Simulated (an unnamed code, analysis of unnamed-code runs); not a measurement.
**A defect in a sheet: V_H in monolayer AlHO2**

Question: what does V_H cost in monolayer AlHO2, which spin state does it take, and where do its states lie against the vacuum level? Model: a cell of 96 host atoms with 1 H taken out, with vacuum above and below.

Program: the unnamed code. Level of theory: plane-wave PAW DFT, PBEsol; supercells relaxed in a periodic cell with vacuum, the primitive cell and the final single points with the Coulomb interaction cut along the normal. Results are calculated unless marked as measured.

### Step 1. Set-up

The cell holds 95 atoms: 24 Al, 23 H and 48 O. Its edges and angles: a = 11.525 Å, b = 10.978 Å, c = 37.000 Å, α = 90.0°, β = 90.0°, γ = 90.0°. It derives from AlHO2 (AlHO2 monolayer (from Cmc2_1)), repeated 4×3×1. Vacuum lies along c. Nearest the centre at fractional (0.500, 0.437, 0.571): O37 at 0.97 Å, Al34 at 2.43 Å, Al57 at 2.43 Å, O38 at 2.77 Å, O62 at 2.77 Å, H58 at 2.88 Å, H11 at 2.88 Å, O30 at 2.91 Å.

The cell's shortest repeat is 11.0 Å.

### Step 2. The perfect sheet

One layer is cut from the bulk crystal and relaxed, atoms and in-plane cell, with the Coulomb interaction cut along the normal so that the layer doesn't feel its images.

File cell/input.yaml:

```yaml
crystal:
  lattice:
    - [2.876, 0.0, 0.0]
    - [0.0, 3.709, 0.0]
    - [0.0, 0.0, 29.625504]
  atoms:
    - { symbol: Al, position: [0.0, 0.0, 0.4724837] }
    - { symbol: Al, position: [0.5, 0.5, 0.5275163] }
    - { symbol: H, position: [1.0, 0.3696, 0.5949436] }
    - { symbol: H, position: [0.5, 0.8696, 0.4050564] }
    - { symbol: O, position: [1.0, 0.5187, 0.4834324] }
    - { symbol: O, position: [1.0, 0.5156, 0.5694931] }
    - { symbol: O, position: [0.5, 0.0187, 0.5165676] }
    - { symbol: O, position: [0.5, 0.0156, 0.4305069] }
  periodic: [true, true, false]
basis:
  ecutwfc: 420
  xc_grid: 2
hamiltonian:
  xc: pbesol
kpoints:
  mp_grid: { grid: [11, 9, 1] }
scf:
  occupations: { method: fermi_dirac, width: 0.02 }
  max_iter: 60
relax:
  f_tol: 0.005
  max_steps: 60
  cell: {}
output:
  forces: true
checkpoint:
  write: "../cell.run"
  compress: false
  write_wavefunctions: false
  write_every: 100000
```

On the command line:

```console
$ dft run input.yaml --threads 4 --pin off --max-ram 10362MiB --backend cpu --events-out ev --progress --plain --runs-dir out
```

Numbers of over 12 decimals in the logs are rounded to 6 here.

Log:

```text
[... repeated set-up lines and file paths are left out, and long positions are rounded to six places ...]
Warning: crystal.periodic: the lattice vector that does not repeat stood 0.000° off the slab's normal, 29.626 Å along it as the deck builds it. [...]
crystal.periodic: the lattice vector that does not repeat stood 0.000° off the slab's normal, 29.626 Å along it as the deck builds it. [...]
Engine: dft, x86_64-unknown-linux-gnu
Pseudopotentials: kind: paw
Pseudopotential: Al, paw, valence charge 3, recommended cutoff 420 eV (normal), Al.paw
Pseudopotential: H, paw, valence charge 1, recommended cutoff 420 eV (normal), H.paw
Pseudopotential: O, paw, valence charge 6, recommended cutoff 420 eV (normal), O.paw
Functional definition: PBEsol
  exchange = pbesol_x
  correlation = pbesol_c
Crystal: 8 atoms, lattice volume = 373.892 Å³
Basis set: ecut = 420 eV, 7305 PW (Γ), exchange–correlation on 40×50×480 points (8 copies of the dense FFT grid, shifted against one another)
Bands: 24, of which v1, the nominal top of the filled ones, is band 16 counted from 1 (15 counted from 0)
Symmetry: 4 space group operations
Space group: Pmn21 (ITA 31), of the structure as read, at distance tolerance 7.2e-5 Å
k-points: 30 of 99 (time reversal used)
Non-local potential: Al, projectors of the file, l = 0: 2, l = 1: 2, l = 2: 1
Non-local potential: H, projectors of the file, l = 0: 2, l = 1: 1
Non-local potential: O, projectors of the file, l = 0: 2, l = 1: 2, l = 2: 1
PAW form: soft (Blöchl's): semilocal exchange-correlation on the pseudo side does not see the compensation charge
PAW frozen core: Al, regenerated for the run's functional, and the local potential with it (the file was generated under x = pbe(κ = 0.804, μ = 0.219515), c = pbe(β = 0.066725))
PAW frozen core: O, regenerated for the run's functional, and the local potential with it (the file was generated under x = pbe(κ = 0.804, μ = 0.219515), c = pbe(β = 0.066725))
PAW one-centre angular grid: Al, 110 points (default); XC on 64 Gauss nodes
PAW one-centre angular grid: H, 110 points (default); XC on 64 Gauss nodes
PAW one-centre angular grid: O, 110 points (default); XC on 64 Gauss nodes
Initial density: superposition of atomic densities (neutral atoms: chi_scale 0, normalization atom), corrected by the library's trained network
Initial wavefunctions: pseudopotential atomic-orbital guess
Functional: x = pbesol(κ = 0.804, μ = 0.123457), c = pbesol(β = 0.046)
SCF iter   1: F=—  HF=-3331.756583 eV  |F-HF|=—  |Δ(HF+E_count)|=         —  Δρ=4.99e-3  dr2=7.33e-2  ethr=1.77e-3  ⟨swp⟩=12.4  Hψ=5691  notcnv=0  defer=5
[...]
relax step  12: F+E_penalty+E_count = -3331.97344294 eV  Δ(F+E_penalty+E_count) = +2.359e-4 eV  max|allowed force component| = 1.745e-3 eV/Å  Δτ_max = 0.0000 Å  P = -0.006 N/m  Ω = 369.566 Å³  fix = [c, alpha, beta]  reactions: c +0.000 N/m  stress off target by 2.06e-2 N/m on what of the cell is left free  SCF on the basis re-selected at this cell (its energy is not comparable with the rows above)  (5 SCF iters)
basis re-selected at this cell: Δ(F+E_penalty+E_count) = +2.359e-4 eV, ΔP = -0.002 N/m vs the last step (what re-selecting the basis moved, of the pressure what is left beyond the Pulay correction that the steps carried, after the strain that the cell walked [...]
SCF converged after 5 iterations
Free energy (F): -3331.973443 eV
Harris-Foulkes:  -3331.973443 eV  (|F-HF|=7.73e-12)
Internal energy: -3331.973443 eV  (E = F + TS)
E sigma→0 (E₀):  -3331.973443 eV
Fermi energy:    -3.535221 eV
--- Per-component energies (eV) ---
  E_band       = -404.571028
  E_kinetic    = 790.874817
  E_local      = -62832.907800  (includes V_loc(G=0)·N_el)
  E_nonlocal   = 215.250278
  E_hartree    = 31018.576441
  E_xc         = -391.886092
  E_vxc        = -460.563470  (∫ρ·V_xc dr)
  E_paw        = -1522.503482  (= ΣΔE_a)
  E_vpaw       = -154.385319  (= ΣTr[D̂ρ^β])
  E_aug_tail   = 0.007618  (compensation charges beyond the density's cutoff)
  E_ewald      = 29390.435348
  E_core_change = 0.179430  (= ΣΔE_core)
  E_smearing   = -0.000000  (= −TS)
  E_closure    = 0.000000  (closes the sum)
  Σ components = -3331.973443   (vs F -3331.973443, Δ=0.00e0)
--- Forces (eV/Å), atoms counted from 1 ---
  atom   1  Al    -0.00000000    -0.00024181     0.00048420
  atom   2  Al     0.00000000    -0.00024181    -0.00048420
  atom   3  H     -0.00000000     0.00017480    -0.00040433
  atom   4  H     -0.00000000     0.00017480     0.00040433
  atom   5  O     -0.00000000     0.00021493     0.00174535
  atom   6  O     -0.00000000    -0.00015322     0.00161215
  atom   7  O     -0.00000000     0.00021493    -0.00174535
  atom   8  O     -0.00000000    -0.00015322    -0.00161215
  max |Σ_I F_I| component: 1.06e-5 eV/Å
--- 2D stress c σ (N/m, compression-positive) ---
        0.008444      -0.000000       0.000000
       -0.000000      -0.020616      -0.000000
        0.000000       0.000000       0.000000
  P = ½ c Tr σ = -0.0061 N/m
--- Relaxed structure (10 steps of the walk, 10 accepted, 2 SCFs on fresh bases) ---
  F+E_penalty+E_count = -3331.97344294 eV   max|allowed force component| = 1.745e-3 eV/Å   (the final SCF, on the basis selected at the relaxed cell)
  cell:  # Å, volume = 369.5659 Å³
    - [2.881186, 0.0, 0.0]
    - [0.0, 3.659485, 0.0]
    - [0.0, 0.0, 35.051008]
  atoms:
    - { symbol: Al, position: [0, 0.031383, 0.398546] }
    - { symbol: Al, position: [0.500000, 0.531383, 0.446665] }
    - { symbol: H, position: [1.000000, 0.311994, 0.497591] }
    - { symbol: H, position: [0.500000, 0.811994, 0.347620] }
    - { symbol: O, position: [1.000000, 0.529770, 0.408378] }
    - { symbol: O, position: [1.000000, 0.530754, 0.481840] }
    - { symbol: O, position: [0.500000, 0.029770, 0.436834] }
    - { symbol: O, position: [0.500000, 0.030754, 0.363371] }
```

Wall time 39 s (4 threads of Intel Xeon 6975P-C (Granite Rapids), shared host); peak memory 0.75 GiB; 2.4 min of CPU time.

The in-plane vectors went from 2.876 and 3.709 Å, as in the bulk, to 2.881 and 3.659 Å; the layer is 5.26 Å thick between its outer atoms.

### Step 3. Does the sheet stay flat and symmetric?

The defect-free supercell is relaxed from atoms displaced by 0.08 Å at random. A buckling or a charge-density wave of the sheet itself would otherwise be counted to the defect.

File pristine.relax/input.yaml:

```yaml
crystal:
  lattice:
    - [11.5247454114, 0.0, 0.0]
    - [0.0, 10.9784558243, 0.0]
    - [0.0, 0.0, 17.0]
  atoms:
    - { symbol: Al, position: [0.0, 0.0104609652, 0.4503940074] }
    - { symbol: Al, position: [0.125, 0.1771276319, 0.5496059926] }
    - { symbol: H, position: [0.25, 0.1039978768, 0.6546071189] }
    - { symbol: H, position: [0.125, 0.2706645435, 0.3453928811] }
[... 86 atom lines left out ...]
    - { symbol: H, position: [1.0, 0.7706645435, 0.6546071189] }
    - { symbol: H, position: [0.875, 0.9373312102, 0.3453928811] }
    - { symbol: O, position: [1.0, 0.8432565069, 0.470664396] }
    - { symbol: O, position: [1.0, 0.8435846511, 0.6221314976] }
    - { symbol: O, position: [0.875, 0.6765898402, 0.529335604] }
    - { symbol: O, position: [0.875, 0.6769179844, 0.3778685024] }
basis:
  ecutwfc: 420
  xc_grid: 2
hamiltonian:
  xc: pbesol
kpoints:
  mp_grid: { grid: [1, 1, 1] }
scf:
  occupations: { method: fermi_dirac, width: 0.01 }
  max_iter: 60
output:
  forces: true
relax:
  f_tol: 0.015
  max_steps: 100
  random_displacement: { amplitude: 0.08, seed: 4727 }
```

Log:

```text
[...]
Crystal: 96 atoms, lattice volume = 2150.906 Å³
Basis set: ecut = 420 eV, 42035 PW (Γ), exchange–correlation on 160×150×240 points (8 copies of the dense FFT grid, shifted against one another)
Bands: 288, of which v1, the nominal top of the filled ones, is band 192 counted from 1 (191 counted from 0)
Symmetry: 1 space group operations
k-points: 1
[...]
SCF iter   1: F=—  HF=-39977.334178 eV  |F-HF|=—  |Δ(HF+E_count)|=         —  Δρ=7.44e-3  dr2=8.90e-1  ethr=1.77e-3  ⟨swp⟩=7.0  Hψ=1367  notcnv=0  defer=81
[...]
SCF iter   6: F=-39977.072263 eV  HF=-39977.072259 eV  |F-HF|=3.74e-6  |Δ(HF+E_count)|=   2.34e-5  Δρ=1.64e-5  dr2=3.26e-6  ethr=1.46e-9  ⟨swp⟩=4.0  Hψ=1184  notcnv=0
SCF 1 converged in 6 iterations: F = -39977.072263 eV  dr2 = 3.26e-6
[...]
- { symbol: H, position: [0.249117, 0.770920, 0.653973] }
    - { symbol: H, position: [0.124531, 0.937536, 0.345340] }
[...]
- { symbol: Al, position: [0.249452, 0.011053, 0.450013] }
    - { symbol: Al, position: [0.374399, 0.177739, 0.549089] }
    - { symbol: H, position: [0.499302, 0.103497, 0.653340] }
    - { symbol: H, position: [0.374421, 0.271565, 0.344891] }
[...]
- { symbol: Al, position: [0.749415, 0.344388, 0.449949] }
    - { symbol: Al, position: [0.874396, 0.511055, 0.549050] }
    - { symbol: H, position: [0.999254, 0.436746, 0.653362] }
    - { symbol: H, position: [0.874338, 0.603925, 0.345452] }
[...]
- { symbol: Al, position: [0.749418, 0.677771, 0.450003] }
    - { symbol: Al, position: [0.874447, 0.844388, 0.549141] }
    - { symbol: H, position: [0.999429, 0.770159, 0.653500] }
    - { symbol: H, position: [0.874535, 0.938116, 0.344973] }
    - { symbol: O, position: [0.999419, 0.843804, 0.470232] }
    - { symbol: O, position: [0.999398, 0.843778, 0.621669] }
    - { symbol: O, position: [0.874423, 0.677140, 0.528935] }
    - { symbol: O, position: [0.874357, 0.677347, 0.377469] }
[key lines of the parts left out:]
SCF converged after 4 iterations
Free energy (F): -39983.587620 eV
Fermi energy:    0.331838 eV
```

Run time: 29 s. Hardware: 4 threads; peak memory 2.1 GiB.

At the zone centre alone the symmetric supercell lies within 1 meV an atom of the primitive cell's dense mesh.

It returns to the energy of the symmetric cell, so the symmetric sheet is kept as the host.

### Step 4. Band edges against the vacuum level

With the interaction cut along the normal, the potential far from the sheet is the zero of energy, so band edges and defect states of different cells share one scale, as long as a cell has no dipole along the normal.

File host/input.yaml:

```yaml
crystal:
  lattice:
    - [2.8811863529, 0.0, 0.0]
    - [0.0, 3.6594852748, 0.0]
    - [0.0, 0.0, 37.0]
  atoms:
    - { symbol: Al, position: [0.0, 0.0313828956, 0.4772080575] }
    - { symbol: Al, position: [0.5, 0.5313828956, 0.5227919425] }
    - { symbol: H, position: [1.0, 0.3119936305, 0.5710357033] }
    - { symbol: H, position: [0.5, 0.8119936305, 0.4289642967] }
    - { symbol: O, position: [1.0, 0.5297695207, 0.4865214792] }
    - { symbol: O, position: [1.0, 0.5307539532, 0.5561144719] }
    - { symbol: O, position: [0.5, 0.0297695207, 0.5134785208] }
    - { symbol: O, position: [0.5, 0.0307539532, 0.4438855281] }
  periodic: [true, true, false]
basis:
  ecutwfc: 420
  xc_grid: 2
hamiltonian:
  xc: pbesol
kpoints:
  mp_grid: { grid: [4, 3, 1] }
  band_path: { path: [VBM, CBM], npoints: 1 }
scf:
  occupations: { method: fixed }
  max_iter: 60
output:
  forces: true
  eigenvalues: true
  write_potential: true
  volumetric_format: npy
```

Log:

```text
[...]
Crystal: 8 atoms, lattice volume = 390.115 Å³
Basis set: ecut = 420 eV, 7567 PW (Γ), exchange–correlation on 40×50×500 points (8 copies of the dense FFT grid, shifted against one another)
Bands: 24, of which v1, the nominal top of the filled ones, is band 16 counted from 1 (15 counted from 0)
Symmetry: 4 space group operations
[...]
k-points: 6 of 12 (time reversal used)
[...]
SCF iter   1: F=—  HF=-3331.986973 eV  |F-HF|=—  |Δ(HF+E_count)|=         —  Δρ=5.00e-3  dr2=7.22e-2  ethr=1.77e-3  ⟨swp⟩=7.8  Hψ=797  notcnv=0  defer=36
[...]
SCF iter   7: F=-3331.966084 eV  HF=-3331.966084 eV  |F-HF|=4.68e-8  |Δ(HF+E_count)|=   5.46e-8  Δρ=2.39e-6  dr2=1.28e-8  ethr=3.13e-10  ⟨swp⟩=31.3  Hψ=1969  notcnv=0
SCF 1 converged in 7 iterations: F = -3331.966084 eV  dr2 = 1.28e-8
[...]
NSCF: frozen V_eff on 16 k-points
[...]
WARN: The output density's exchange-correlation potential varies sharply where the density is thin. Do not read a vacuum level from v_tot or v_xc, or from such a field of the output density. [...]
SCF converged after 7 iterations
Free energy (F): -3331.966084 eV
[...]
Internal energy: -3331.966084 eV  (E = F + TS)
E sigma→0 (E₀):  -3331.966084 eV
Fermi energy:    -5.709150 eV
[...]
--- Forces (eV/Å), atoms counted from 1 ---
  atom   1  Al     0.00000000    -0.00030740    -0.00083015
  atom   2  Al     0.00000000    -0.00030740     0.00083015
  atom   3  H      0.00000000     0.00144800    -0.00156782
  atom   4  H      0.00000000     0.00144800     0.00156782
  atom   5  O      0.00000000     0.00066677     0.00238725
  atom   6  O      0.00000000    -0.00179477    -0.00277121
  atom   7  O      0.00000000     0.00066677    -0.00238725
  atom   8  O      0.00000000    -0.00179477     0.00277121
  max |Σ_I F_I| component: 2.52e-5 eV/Å
--- Band table (eV; the first three rows and the last of 6) ---
[...]
[... further k-points left out ...]
  ° read free of the cell's end (the report's vacuum.weakly_bound_levels)
```

Wall time 3.9 s (4 threads); peak memory 0.62 GiB.

The band edges were searched for over the zone, on the density of this mesh. The valence top lies 5.71 eV and the conduction bottom 1.36 eV below the vacuum level: a gap of 4.35 eV.

(Part 1 of 3 ends here.)

[Logs are printed without paths, hosts, clocks, repeated set-up lines and the standing remarks that a program may print on its own settings, such as how far it seeks lower states.]

[Hosts, paths, dates, database ids (printed as entryN), source tags and the programs' standing remarks are cut or masked in the printed files.]

[Maps of the electrostatic potential energy from the unnamed code leave out the sawtooth potential of an applied field or a dipole correction, so their vacuum need not be flat.]
